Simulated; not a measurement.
# Where Se_H puts its levels in the gap of BeH2 (Ibam), part 2 of 2

Charge states of Se_H in BeH2 (Ibam), set against the band edges. Model: a cell of 72 host atoms with 1 H taken out and 1 Se put in.

Place-levels on PBEsol runs: charge-transition levels and formation energies with image-charge correction and potential alignment at the atomic sites.

So far. Step 3 (Placing the levels, PBEsol): Under PBEsol the gap is 4.83 eV, (+1/0) 3.32, (0/−1) 2.46 eV; the steps are inverted, so the lowest state changes at (+1/−1) 2.89 eV.

## 4. The same at the relaxations' own k-points

The relaxations' own energies give the levels at their sampling, for comparison.

levels.relax_mesh.yaml reads:

```yaml
host:
  run: host.relax.run
  levels_from: { run: edges.relax.run }
states: [qm1.relax.run, q0_M1.relax.run, qp1.relax.run]
chemical_potentials:
  H:
    energy: -15.609288
    dataset: "<sha256 of the dataset>"
  Se:
    energy: -5424.207155
    dataset: <sha256 of the dataset>
```

Run with:

```
$ dft place-levels levels.relax_mesh.yaml -- --threads 4 --pin off --max-ram 7536MiB
```

Numbers of over 12 decimals in the logs are rounded to 6 here.

What it wrote:

```text
[...]
formation energy of charge +1: -1.153 eV with the Fermi level at the valence edge
formation energy of charge 0: +2.285 eV with the Fermi level at the valence edge
formation energy of charge -1: +4.675 eV with the Fermi level at the valence edge
  edges by pbesol of host.levels_from (edges.relax.run), its mesh sampled to repeats of 31.95 Å (the valence edge +0.218 eV and the conduction edge -0.630 eV from those of the host's own run), gap 4.827 eV; the host is sampled to repeats of 8.53 Å
[... the lines on each state left out ...]
```

Wall time 0.25 s (4 threads of Arm Neoverse N1, shared host).

Levels between neighbouring charges, in eV above the valence top:

|  | gap (eV) | (+1/0) | (0/−1) |
| --- | --- | --- | --- |
| one point at (¼, ¼, ¼) | 4.83 | 3.44 | 2.39 |
| a 2×2×2 shifted mesh | 4.83 | 3.32 | 2.46 |

Going from one point at (¼, ¼, ¼) to a 2×2×2 shifted mesh moves the levels that carry no band-filling term by up to 0.12 eV and formation energies against the elements by up to 0.06 eV.

## 5. Levels against the band edges, r2SCAN

r2SCAN on the same structure is run to see how far the result rests on the functional, though not on the errors that semilocal functionals share; the sampling changes too, to one point at (¼, ¼, ¼), so differences hold both changes.

qm1.r2scan/input.yaml reads:

```yaml
crystal:
  checkpoint: "../qm1.relax.run"
  host: checkpoint
total_charge: -1
basis:
  ecutwfc: 500
  xc_grid: 2
hamiltonian:
  xc: r2scan
kpoints:
  mp_grid: { grid: [1, 1, 1], shift: [0.25, 0.25, 0.25] }
scf:
  occupations: { method: fermi_dirac, width: 0.01 }
  max_iter: 100
output:
  forces: true
  eigenvalues: true
  charged_corrections:
    epsilon: [3.63, 3.74, 3.59]
    static_epsilon: [4.37, 5.16, 5.26]
    defect_position: [0.53931, 0.46069, 0.280419]
checkpoint:
  write: "../qm1.r2scan.run"
  compress: false
  write_wavefunctions: false
  write_every: 100000
```

It took 14 s on 4 threads; peak memory 1.1 GiB; 53 s of CPU time.

levels.r2scan.yaml reads:

```yaml
host:
  run: host.r2scan.run
  levels_from: { run: edges.r2scan.run }
states: [qm1.r2scan.run, q0_M1.r2scan.run, qp1.r2scan.run]
geometry_from:
  qm1.r2scan.run: qm1.relax.run
  q0_M1.r2scan.run: q0_M1.relax.run
  qp1.r2scan.run: qp1.relax.run
  host.r2scan.run: host.relax.run
chemical_potentials:
  H:
    energy: -15.945667
    dataset: "<sha256 of the dataset>"
  Se:
    energy: -5478.126621
    dataset: <sha256 of the dataset>
```

Run with:

```
$ dft place-levels levels.r2scan.yaml -- --threads 4 --pin off --max-ram 7536MiB
```

What it wrote:

```text
[...]
formation energy of charge +1: -1.124 eV with the Fermi level at the valence edge
formation energy of charge 0: +2.673 eV with the Fermi level at the valence edge
formation energy of charge -1: +5.419 eV with the Fermi level at the valence edge
  edges by r2scan of host.levels_from (edges.r2scan.run), its mesh sampled to repeats of 31.95 Å (the valence edge +0.213 eV and the conduction edge -0.645 eV from those of the host's own run), gap 5.576 eV; the host is sampled to repeats of 8.53 Å
[... the lines on each state left out ...]
```

Run time: 0.37 s. Hardware: 4 threads.

Under r2SCAN the gap is 5.58 eV, (+1/0) 3.80, (0/−1) 2.75 eV; the steps are inverted, so the lowest state changes at (+1/−1) 3.27 eV.

## 6. Another choice

The levels are placed again with one choice changed, to see how much they rest on it.

levels.try0.yaml is levels.point.yaml with these lines changed:

```diff
-epsilon: [3.63, 3.74, 3.59]
-static_epsilon: [4.37, 5.16, 5.26]
+epsilon: 4.86
+static_epsilon: 6.53
```

Run with:

```
$ dft place-levels levels.try0.yaml -- --threads 4 --pin off --max-ram 7536MiB
```

What it wrote:

```text
[...]
formation energy of charge +1: -1.193 eV with the Fermi level at the valence edge
formation energy of charge 0: +2.229 eV with the Fermi level at the valence edge
formation energy of charge -1: +4.608 eV with the Fermi level at the valence edge
vertical -1 to 0: no energy, since no alignment is typed
vertical +1 to 0: no energy, since no alignment is typed
[...]
[... the lines on each state left out ...]
```

Elapsed: 0.58 s, on 4 threads of Arm Neoverse N1, shared host.

The change: single dielectric constants in place of the tensors, a third over their means.

Levels in eV above the valence top; the changed ones are not the defect's:

|  | gap (eV) | (+1/0) | (0/−1) |
| --- | --- | --- | --- |
| changed | 4.83 | 3.42 | 2.38 |
| as set up | 4.83 | 3.32 | 2.46 |

The largest shift is 0.10 eV.

## 7. Side by side

Levels between neighbouring charges, in eV above each run's own valence top:

|  | gap (eV) | (+1/0) | (0/−1) | CPU time a state at this stage (restarts are quicker than cold starts) |
| --- | --- | --- | --- | --- |
| PBEsol, 2×2×2 shifted mesh | 4.83 | 3.32 | 2.46 | 2.8 min |
| r2SCAN on PBEsol structures, (¼, ¼, ¼) | 5.58 | 3.80 | 2.75 | 96 s |

## 8. Results

```json
{
 "gap of the host": "4.83 eV (PBEsol)",
 "level (plus 1/0)": "3.32 eV above the valence top, not a change between lowest states",
 "level (0/minus 1)": "2.46 eV above the valence top, not a change between lowest states",
 "level (plus 1/minus 1)": "2.89 eV above the valence top",
 "lowest of the charges placed, just above the valence top (0.02 eV)": "+1",
 "lowest of the charges placed, just below the conduction bottom (0.02 eV)": "−1",
 "lowest formation energy at mid-gap of the charges run, Be-rich": "1.23 eV",
 "lowest formation energy at mid-gap of the charges run, H-rich": "1.32 eV"
}
```

**Reading.** Of the charges placed (−1, 0 and +1), the lowest changes at 2.89 eV (+1/−1) above the valence top, in a gap of 4.83 eV. (+1/−1) passes over charge 0, which lies 0.43 eV above the two there; a lower structure or spin state of it, if missed, would change that. Charges above +1 and below −1 were not placed, so these runs say nothing of levels that involve them. States placed: +1 at 0 μB; 0 at 1 μB; −1 at 0 μB. Other spin states or structures, where not listed, weren't placed. At charge +1 the atom put in ends up to 1.6 Å from its starting place, so the name tells the start alone and the levels can join different sites. Se is taken at its element; compounds, which aren't counted here, bound the chemical potentials and would shift these formation energies. Going from one point at (¼, ¼, ¼) to a 2×2×2 shifted mesh moves the levels that carry no band-filling term by up to 0.12 eV and formation energies against the elements by up to 0.06 eV. The program doubts the alignment of potentials for at least one state, a sign that the cell is small. Limits: the images are only 8.0 Å apart; PBEsol makes the gap too small and tends to spread out bound carriers; force components of up to 0.10 eV/Å remain in a run at the final settings.

[Logs are printed without paths, hosts, clocks, repeated set-up lines and the standing remarks that a program may print on its own settings, such as how far it seeks lower states.]

[Hosts, paths, dates, database ids (printed as entryN), source tags and the programs' standing remarks are cut or masked in the printed files.]

[Where a table of states has a column of steps, it counts the stored structures, which are thinned; the runs took as many ionic steps or more.]

[A defect's name tells the site on which it was built; relaxed atoms can leave that site.]

[For some hosts the program warned that the k-mesh of the response run may be too coarse for force constants and the static dielectric constant; such warnings are not shown here.]
